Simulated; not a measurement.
## SrCl2 (Fm-3m): the host for defect calculations

Aim: the runs on the perfect crystal SrCl2 (Fm-3m) that a defect calculation needs first.

Method: plane-wave PAW DFT, LDA; relaxation of the defect-free supercell from its symmetric sites, in the first sound run; inputs show where later runs differ.

### Step 1. The starting structure

The cell holds 135 atoms: 45 Sr and 90 Cl. Its edges and angles: a = 14.429 Å, b = 14.429 Å, c = 24.048 Å, α = 60.0°, β = 60.0°, γ = 60.0°.

### Step 2. Defect free supercell relaxed from its symmetric sites

This cell, the one that will hold the defects, is built from the relaxed host. Its coarser k-points can move the atoms a little, so it is relaxed from the symmetric sites, as the reference for the test of stability.

pristine.symmetric/input.yaml reads:

```yaml
crystal:
  lattice:
    - [0.0, 10.2028766363, 10.2028766363]
    - [10.2028766363, 0.0, 10.2028766363]
    - [17.0047943938, 17.0047943938, 0.0]
  atoms:
    - { symbol: Sr, position: [0.0, 0.0, 0.0] }
    - { symbol: Cl, position: [0.25, 0.25, 0.15] }
    - { symbol: Cl, position: [0.0833333333, 0.0833333333, 0.05] }
    - { symbol: Sr, position: [0.0, 0.0, 0.2] }
    - { symbol: Cl, position: [0.25, 0.25, 0.35] }
    - { symbol: Cl, position: [0.0833333333, 0.0833333333, 0.25] }
    - { symbol: Sr, position: [0.0, 0.0, 0.4] }
    - { symbol: Cl, position: [0.25, 0.25, 0.55] }
    - { symbol: Cl, position: [0.0833333333, 0.0833333333, 0.45] }
    - { symbol: Sr, position: [0.0, 0.0, 0.6] }
    - { symbol: Cl, position: [0.25, 0.25, 0.75] }
    - { symbol: Cl, position: [0.0833333333, 0.0833333333, 0.65] }
    - { symbol: Sr, position: [0.0, 0.0, 0.8] }
    - { symbol: Cl, position: [0.25, 0.25, 0.95] }
    - { symbol: Cl, position: [0.0833333333, 0.0833333333, 0.85] }
    - { symbol: Sr, position: [0.0, 0.3333333333, 0.0] }
    - { symbol: Cl, position: [0.25, 0.5833333333, 0.15] }
    - { symbol: Cl, position: [0.0833333333, 0.4166666667, 0.05] }
    - { symbol: Sr, position: [0.0, 0.3333333333, 0.2] }
    - { symbol: Cl, position: [0.25, 0.5833333333, 0.35] }
    - { symbol: Cl, position: [0.0833333333, 0.4166666667, 0.25] }
    - { symbol: Sr, position: [0.0, 0.3333333333, 0.4] }
    - { symbol: Cl, position: [0.25, 0.5833333333, 0.55] }
    - { symbol: Cl, position: [0.0833333333, 0.4166666667, 0.45] }
    - { symbol: Sr, position: [0.0, 0.3333333333, 0.6] }
    - { symbol: Cl, position: [0.25, 0.5833333333, 0.75] }
    - { symbol: Cl, position: [0.0833333333, 0.4166666667, 0.65] }
    - { symbol: Sr, position: [0.0, 0.3333333333, 0.8] }
    - { symbol: Cl, position: [0.25, 0.5833333333, 0.95] }
    - { symbol: Cl, position: [0.0833333333, 0.4166666667, 0.85] }
[... 99 atom lines left out ...]
    - { symbol: Sr, position: [0.6666666667, 0.6666666667, 0.6] }
    - { symbol: Cl, position: [0.9166666667, 0.9166666667, 0.75] }
    - { symbol: Cl, position: [0.75, 0.75, 0.65] }
    - { symbol: Sr, position: [0.6666666667, 0.6666666667, 0.8] }
    - { symbol: Cl, position: [0.9166666667, 0.9166666667, 0.95] }
    - { symbol: Cl, position: [0.75, 0.75, 0.85] }
basis:
  ecutwfc: 420
  xc_grid: 2
hamiltonian:
  xc: lda
kpoints:
  mp_grid: { grid: [1, 1, 1] }
scf:
  occupations: { method: fermi_dirac, width: 0.01 }
  max_iter: 80
output:
  forces: true
relax:
  f_tol: 0.01
  max_steps: 60
  escape_saddle: false
checkpoint:
  write: "../pristine.symmetric.run"
  compress: false
  write_wavefunctions: false
  write_every: 100000
```

Launch:

```sh
$ dft run input.yaml --threads 4 --pin off --max-ram 15073MiB --backend cpu --events-out ev --progress --plain --runs-dir out
```

Numbers of over 12 decimals in the logs are rounded to 6 here.

The program printed:

```text
[... repeated set-up lines and file paths are left out, and long positions are rounded to six places ...]
Engine: dft, aarch64-unknown-linux-gnu
Pseudopotentials: kind: paw
Pseudopotential: Sr, paw, valence charge 10, recommended cutoff 420 eV (normal), Sr.paw
Pseudopotential: Cl, paw, valence charge 7, recommended cutoff 420 eV (normal), Cl.paw
Functional definition: SPW92
  exchange = slater_x
  correlation = pw_c
Crystal: 135 atoms, lattice volume = 3540.354 Å³
Basis set: ecut = 420 eV, 69141 PW (Γ), exchange–correlation on 200×200×324 points (8 copies of the dense FFT grid, shifted against one another)
Bands: 675, of which v1, the nominal top of the filled ones, is band 540 counted from 1 (539 counted from 0)
Symmetry: 180 space group operations
Space group: Fm-3m (ITA 225), of the structure as read, at distance tolerance 1.5e-4 Å
k-points: 1
Non-local potential: Sr, projectors of the file, l = 0: 3, l = 1: 2, l = 2: 2
Non-local potential: Cl, projectors of the file, l = 0: 2, l = 1: 2, l = 2: 2
PAW form: soft (Blöchl's): semilocal exchange-correlation on the pseudo side does not see the compensation charge
PAW frozen core: Sr, regenerated for the run's functional, and the local potential with it (the file was generated under x = pbe(κ = 0.804, μ = 0.219515), c = pbe(β = 0.066725))
PAW frozen core: Cl, regenerated for the run's functional, and the local potential with it (the file was generated under x = pbe(κ = 0.804, μ = 0.219515), c = pbe(β = 0.066725))
PAW one-centre angular grid: Sr, 110 points (default); XC on 64 Gauss nodes
PAW one-centre angular grid: Cl, 110 points (default); XC on 64 Gauss nodes
Initial density: superposition of atomic densities (neutral atoms: chi_scale 0, normalization atom), corrected by the library's trained network
Initial wavefunctions: pseudopotential atomic-orbital guess
Functional: x = slater, c = lda
SCF iter   1: F=—  HF=-249304.688549 eV  |F-HF|=—  |Δ(HF+E_count)|=         —  Δρ=6.46e-3  dr2=1.48e0  ethr=1.77e-3  ⟨swp⟩=12.0  Hψ=4044  notcnv=0  defer=71
preconditioner: auto → Resta (q_TF=auto, 2.238 Å⁻¹)  ε∞=3.1  [insulator: Δε(μ)=5.256 eV  Ē_g=13.618 eV  σ=0.010 eV  W_gap=1.00  n_scr=660 (ndim 8)  ℏωp=19.6 eV  f_vac=0.078  D(μ)=0.00/eV (n_scr^D=0)  ε∞_Penn≈3.1]
SCF iter   2: F=—  HF=-249304.292372 eV  |F-HF|=—  |Δ(HF+E_count)|=   3.96e-1  Δρ=3.19e-3  dr2=2.68e-1  ethr=1.37e-4  ⟨swp⟩=3.0  Hψ=1064  notcnv=0  defer=126
SCF iter   3: F=—  HF=-249304.228280 eV  |F-HF|=—  |Δ(HF+E_count)|=   6.41e-2  Δρ=6.40e-4  dr2=1.29e-2  ethr=2.48e-5  ⟨swp⟩=3.0  Hψ=834  notcnv=0  defer=126
SCF iter   4: F=—  HF=-249304.228269 eV  |F-HF|=—  |Δ(HF+E_count)|=   1.16e-5  Δρ=9.92e-5  dr2=4.95e-4  ethr=1.19e-6  ⟨swp⟩=3.0  Hψ=1046  notcnv=0  defer=126
SCF iter   5: F=—  HF=-249304.230916 eV  |F-HF|=—  |Δ(HF+E_count)|=   2.65e-3  Δρ=2.19e-5  dr2=2.04e-5  ethr=4.58e-8  ⟨swp⟩=2.0  Hψ=837  notcnv=0  defer=126
SCF iter   6: F=-249304.230931 eV  HF=-249304.230932 eV  |F-HF|=3.96e-7  |Δ(HF+E_count)|=   1.56e-5  Δρ=7.35e-6  dr2=1.36e-6  ethr=2.31e-10  ⟨swp⟩=4.0  Hψ=2299  notcnv=0
SCF 1 converged in 6 iterations: F = -249304.230931 eV  dr2 = 1.36e-6
  greatest PAW one-centre occupation: 0.986 electrons in one spin orbital (limit 2), on the Sr atom at site 132 (counted from 0), in its partial waves of l = 0
relax step   1: F+E_penalty+E_count = -249304.23093137 eV  Δ(F+E_penalty+E_count) = +0.000e0 eV  max|allowed force component| = 1.643e-4 eV/Å  Δτ_max = 0.0000 Å  (6 SCF iters, dr2 threshold 2.50e-6 eV, accepted)
Initial density: handed on by an earlier stage of this run
Initial wavefunctions: those handed on with the density
iter 1 solved again at ethr=1.27e-10 eV; its pass at ethr=3.10e-3 eV (dr2=1.37e-6 eV) is discarded
SCF iter   1: F=—  HF=-249304.230932 eV  |F-HF|=—  |Δ(HF+E_count)|=         —  Δρ=7.34e-6  dr2=1.36e-6  ethr=1.27e-10  ⟨swp⟩=1.0  Hψ=1629  notcnv=0  defer=126
SCF iter   2: F=—  HF=-249304.230932 eV  |F-HF|=—  |Δ(HF+E_count)|=   1.47e-7  Δρ=3.32e-6  dr2=3.27e-7  ethr=1.26e-10  ⟨swp⟩=2.0  Hψ=729  notcnv=0  defer=126
SCF iter   3: F=-249304.230932 eV  HF=-249304.230932 eV  |F-HF|=1.67e-8  |Δ(HF+E_count)|=   3.43e-8  Δρ=4.61e-7  dr2=1.66e-8  ethr=9.26e-12  ⟨swp⟩=4.0  Hψ=1884  notcnv=0
SCF 2 converged in 3 iterations: F = -249304.230932 eV  dr2 = 1.66e-8
relax step   2: F+E_penalty+E_count = -249304.23093167 eV  Δ(F+E_penalty+E_count) = -2.997e-7 eV  max|allowed force component| = 1.638e-4 eV/Å  Δτ_max = 0.0000 Å  (3 SCF iters, accepted)
SCF converged after 3 iterations
Free energy (F): -249304.230932 eV
Harris-Foulkes:  -249304.230932 eV  (|F-HF|=1.67e-8)
Internal energy: -249304.230932 eV  (E = F + TS)
E sigma→0 (E₀):  -249304.230932 eV
Fermi energy:    6.116906 eV
--- Per-component energies (eV) ---
  E_band       = -6085.892633
  E_kinetic    = 25644.389265
  E_local      = -51337.530872  (includes V_loc(G=0)·N_el)
  E_nonlocal   = 11995.281344
  E_hartree    = 13855.610048
  E_xc         = -17321.957370
  E_vxc        = -18302.010277  (∫ρ·V_xc dr)
  E_paw        = -173147.203022  (= ΣΔE_a)
  E_vpaw       = -1797.262705  (= ΣTr[D̂ρ^β])
  E_aug_tail   = 0.008894  (compensation charges beyond the density's cutoff)
  E_ewald      = -59023.209567
  E_core_change = 30.380350  (= ΣΔE_core)
  E_smearing   = -0.000000  (= −TS)
  E_closure    = 0.000000  (closes the sum)
  Σ components = -249304.230932   (vs F -249304.230932, Δ=0.00e0)
--- Forces (eV/Å), atoms counted from 1 ---
  atom   1  Sr    -0.00000000    -0.00000000    -0.00000000
  atom   2  Cl    -0.00016290    -0.00016290     0.00016385
  atom   3  Cl     0.00016290     0.00016290    -0.00016385
  atom   4  Sr    -0.00000000     0.00000000     0.00000000
  atom   5  Cl    -0.00016290    -0.00016290     0.00016385
  atom   6  Cl     0.00016290     0.00016290    -0.00016385
  atom   7  Sr     0.00000000     0.00000000    -0.00000000
  atom   8  Cl    -0.00016290    -0.00016290     0.00016385
  atom   9  Cl     0.00016290     0.00016290    -0.00016385
  atom  10  Sr    -0.00000000    -0.00000000    -0.00000000
  atom  11  Cl    -0.00016290    -0.00016290     0.00016385
  atom  12  Cl     0.00016290     0.00016290    -0.00016385
  atom  13  Sr    -0.00000000    -0.00000000    -0.00000000
  atom  14  Cl    -0.00016290    -0.00016290     0.00016385
  atom  15  Cl     0.00016290     0.00016290    -0.00016385
  atom  16  Sr    -0.00000000     0.00000000    -0.00000000
  atom  17  Cl    -0.00016290    -0.00016290     0.00016385
  atom  18  Cl     0.00016290     0.00016290    -0.00016385
  atom  19  Sr    -0.00000000     0.00000000    -0.00000000
  atom  20  Cl    -0.00016290    -0.00016290     0.00016385
[...]
atom  29  Cl    -0.00016290    -0.00016290     0.00016385
  atom  30  Cl     0.00016290     0.00016290    -0.00016385
  atom  31  Sr    -0.00000000    -0.00000000    -0.00000000
  atom  32  Cl    -0.00016290    -0.00016290     0.00016385
  atom  33  Cl     0.00016290     0.00016290    -0.00016385
  atom  34  Sr    -0.00000000     0.00000000     0.00000000
  atom  35  Cl    -0.00016290    -0.00016290     0.00016385
  atom  36  Cl     0.00016290     0.00016290    -0.00016385
  atom  37  Sr    -0.00000000    -0.00000000     0.00000000
  atom  38  Cl    -0.00016290    -0.00016290     0.00016385
  atom  39  Cl     0.00016290     0.00016290    -0.00016385
  atom  40  Sr    -0.00000000    -0.00000000     0.00000000
[...]
atom 124  Sr     0.00000000     0.00000000     0.00000000
  atom 125  Cl    -0.00016290    -0.00016290     0.00016385
  atom 126  Cl     0.00016290     0.00016290    -0.00016385
  atom 127  Sr     0.00000000    -0.00000000     0.00000000
  atom 128  Cl    -0.00016290    -0.00016290     0.00016385
  atom 129  Cl     0.00016290     0.00016290    -0.00016385
  atom 130  Sr     0.00000000     0.00000000     0.00000000
  atom 131  Cl    -0.00016290    -0.00016290     0.00016385
  atom 132  Cl     0.00016290     0.00016290    -0.00016385
  atom 133  Sr     0.00000000     0.00000000    -0.00000000
  atom 134  Cl    -0.00016290    -0.00016290     0.00016385
  atom 135  Cl     0.00016290     0.00016290    -0.00016385
  max |Σ_I F_I| component: 3.31e-18 eV/Å
--- Relaxed structure (2 steps of the walk, 2 accepted, 0 SCFs on fresh bases) ---
  F+E_penalty+E_count = -249304.23093167 eV   max|allowed force component| = 1.638e-4 eV/Å
  atoms:
    - { symbol: Sr, position: [0.0, 0.0, 0.0] }
    - { symbol: Cl, position: [0.25, 0.25, 0.150000] }
    - { symbol: Cl, position: [0.083333, 0.083333, 0.05] }
    - { symbol: Sr, position: [0.0, 0.0, 0.2] }
    - { symbol: Cl, position: [0.25, 0.25, 0.35] }
    - { symbol: Cl, position: [0.083333, 0.083333, 0.250000] }
    - { symbol: Sr, position: [0.0, 0.0, 0.4] }
    - { symbol: Cl, position: [0.25, 0.25, 0.550000] }
    - { symbol: Cl, position: [0.083333, 0.083333, 0.450000] }
    - { symbol: Sr, position: [0.0, 0.0, 0.6] }
    - { symbol: Cl, position: [0.25, 0.25, 0.75] }
    - { symbol: Cl, position: [0.083333, 0.083333, 0.65] }
    - { symbol: Sr, position: [0.0, 0.0, 0.8] }
    - { symbol: Cl, position: [0.25, 0.25, 0.950000] }
    - { symbol: Cl, position: [0.083333, 0.083333, 0.85] }
    - { symbol: Sr, position: [0.0, 0.333333, 0.0] }
    - { symbol: Cl, position: [0.250000, 0.583333, 0.150000] }
    - { symbol: Cl, position: [0.083333, 0.416667, 0.050000] }
    - { symbol: Sr, position: [-2.7755575615628914e-17, 0.333333, 0.2] }
    - { symbol: Cl, position: [0.25, 0.583333, 0.350000] }
    - { symbol: Cl, position: [0.083333, 0.416667, 0.25] }
    - { symbol: Sr, position: [-2.7755575615628914e-17, 0.333333, 0.400000] }
    - { symbol: Cl, position: [0.25, 0.583333, 0.550000] }
    - { symbol: Cl, position: [0.083333, 0.416667, 0.450000] }
    - { symbol: Sr, position: [2.7755575615628914e-17, 0.333333, 0.6] }
    - { symbol: Cl, position: [0.250000, 0.583333, 0.75] }
    - { symbol: Cl, position: [0.083333, 0.416667, 0.65] }
    - { symbol: Sr, position: [-8.326672684688674e-17, 0.333333, 0.8] }
    - { symbol: Cl, position: [0.250000, 0.583333, 0.950000] }
    - { symbol: Cl, position: [0.083333, 0.416667, 0.85] }
    - { symbol: Sr, position: [0.0, 0.666667, 0.0] }
    - { symbol: Cl, position: [0.25, 0.916667, 0.150000] }
    - { symbol: Cl, position: [0.083333, 0.75, 0.050000] }
    - { symbol: Sr, position: [0.0, 0.666667, 0.200000] }
    - { symbol: Cl, position: [0.25, 0.916667, 0.35] }
    - { symbol: Cl, position: [0.083333, 0.75, 0.250000] }
    - { symbol: Sr, position: [-5.551115123125783e-17, 0.666667, 0.4] }
    - { symbol: Cl, position: [0.25, 0.916667, 0.55] }
    - { symbol: Cl, position: [0.083333, 0.75, 0.45] }
    - { symbol: Sr, position: [-5.551115123125783e-17, 0.666667, 0.6] }
    - { symbol: Cl, position: [0.250000, 0.916667, 0.75] }
    - { symbol: Cl, position: [0.083333, 0.75, 0.650000] }
    - { symbol: Sr, position: [-5.551115123125783e-17, 0.666667, 0.800000] }
    - { symbol: Cl, position: [0.25, 0.916667, 0.95] }
    - { symbol: Cl, position: [0.083333, 0.75, 0.850000] }
    - { symbol: Sr, position: [0.333333, 0.0, 0.0] }
    - { symbol: Cl, position: [0.583333, 0.250000, 0.150000] }
    - { symbol: Cl, position: [0.416667, 0.083333, 0.050000] }
    - { symbol: Sr, position: [0.333333, -2.7755575615628914e-17, 0.2] }
    - { symbol: Cl, position: [0.583333, 0.25, 0.350000] }
    - { symbol: Cl, position: [0.416667, 0.083333, 0.25] }
    - { symbol: Sr, position: [0.333333, -2.7755575615628914e-17, 0.400000] }
    - { symbol: Cl, position: [0.583333, 0.25, 0.550000] }
    - { symbol: Cl, position: [0.416667, 0.083333, 0.450000] }
    - { symbol: Sr, position: [0.333333, 2.7755575615628914e-17, 0.6] }
    - { symbol: Cl, position: [0.583333, 0.250000, 0.75] }
    - { symbol: Cl, position: [0.416667, 0.083333, 0.65] }
    - { symbol: Sr, position: [0.333333, -8.326672684688674e-17, 0.8] }
    - { symbol: Cl, position: [0.583333, 0.250000, 0.950000] }
    - { symbol: Cl, position: [0.416667, 0.083333, 0.85] }
    - { symbol: Sr, position: [0.333333, 0.333333, 0.0] }
[...]
- { symbol: Sr, position: [0.333333, 0.333333, 0.200000] }
[...]
- { symbol: Sr, position: [0.333333, 0.333333, 0.4] }
[...]
- { symbol: Sr, position: [0.333333, 0.333333, 0.6] }
[...]
- { symbol: Sr, position: [0.333333, 0.333333, 0.800000] }
[...]
- { symbol: Sr, position: [0.333333, 0.666667, 0.0] }
[...]
- { symbol: Sr, position: [0.333333, 0.666667, 0.200000] }
[...]
- { symbol: Sr, position: [0.333333, 0.666667, 0.400000] }
[...]
- { symbol: Sr, position: [0.333333, 0.666667, 0.6] }
[...]
- { symbol: Sr, position: [0.333333, 0.666667, 0.8] }
[...]
- { symbol: Sr, position: [0.666667, 0.0, 0.0] }
[...]
- { symbol: Sr, position: [0.666667, 0.0, 0.200000] }
[...]
- { symbol: Sr, position: [0.666667, -5.551115123125783e-17, 0.4] }
[...]
- { symbol: Sr, position: [0.666667, -5.551115123125783e-17, 0.6] }
[...]
- { symbol: Sr, position: [0.666667, -5.551115123125783e-17, 0.800000] }
[...]
- { symbol: Sr, position: [0.666667, 0.333333, 0.0] }
[...]
- { symbol: Sr, position: [0.666667, 0.333333, 0.200000] }
[...]
- { symbol: Sr, position: [0.666667, 0.333333, 0.400000] }
[...]
- { symbol: Sr, position: [0.666667, 0.333333, 0.6] }
[...]
- { symbol: Sr, position: [0.666667, 0.333333, 0.8] }
    - { symbol: Cl, position: [0.916667, 0.583333, 0.95] }
    - { symbol: Cl, position: [0.750000, 0.416667, 0.850000] }
    - { symbol: Sr, position: [0.666667, 0.666667, 0.0] }
    - { symbol: Cl, position: [0.916667, 0.916667, 0.150000] }
    - { symbol: Cl, position: [0.750000, 0.750000, 0.050000] }
    - { symbol: Sr, position: [0.666667, 0.666667, 0.2] }
    - { symbol: Cl, position: [0.916667, 0.916667, 0.350000] }
    - { symbol: Cl, position: [0.750000, 0.750000, 0.25] }
    - { symbol: Sr, position: [0.666667, 0.666667, 0.400000] }
    - { symbol: Cl, position: [0.916667, 0.916667, 0.55] }
    - { symbol: Cl, position: [0.750000, 0.750000, 0.450000] }
    - { symbol: Sr, position: [0.666667, 0.666667, 0.600000] }
    - { symbol: Cl, position: [0.916667, 0.916667, 0.75] }
    - { symbol: Cl, position: [0.750000, 0.750000, 0.65] }
    - { symbol: Sr, position: [0.666667, 0.666667, 0.8] }
    - { symbol: Cl, position: [0.916667, 0.916667, 0.950000] }
    - { symbol: Cl, position: [0.750000, 0.750000, 0.85] }
```

Run time: 80 s. Hardware: 4 threads of Arm Neoverse V2, shared host; peak memory 4.8 GiB; 5.1 min of CPU time.

No atom moved by 0.005 Å in the relaxation.

[end of part 1 of 2]

[Logs are printed without paths, hosts, clocks, repeated set-up lines and the standing remarks that a program may print on its own settings, such as how far it seeks lower states.]

[Hosts, paths, dates, database ids (printed as entryN), source tags and the programs' standing remarks are cut or masked in the printed files.]

[Runs of the host that timed out are not shown.]

[For some hosts the program warned that the k-mesh of the response run may be too coarse for force constants and the static dielectric constant; such warnings are not always shown.]
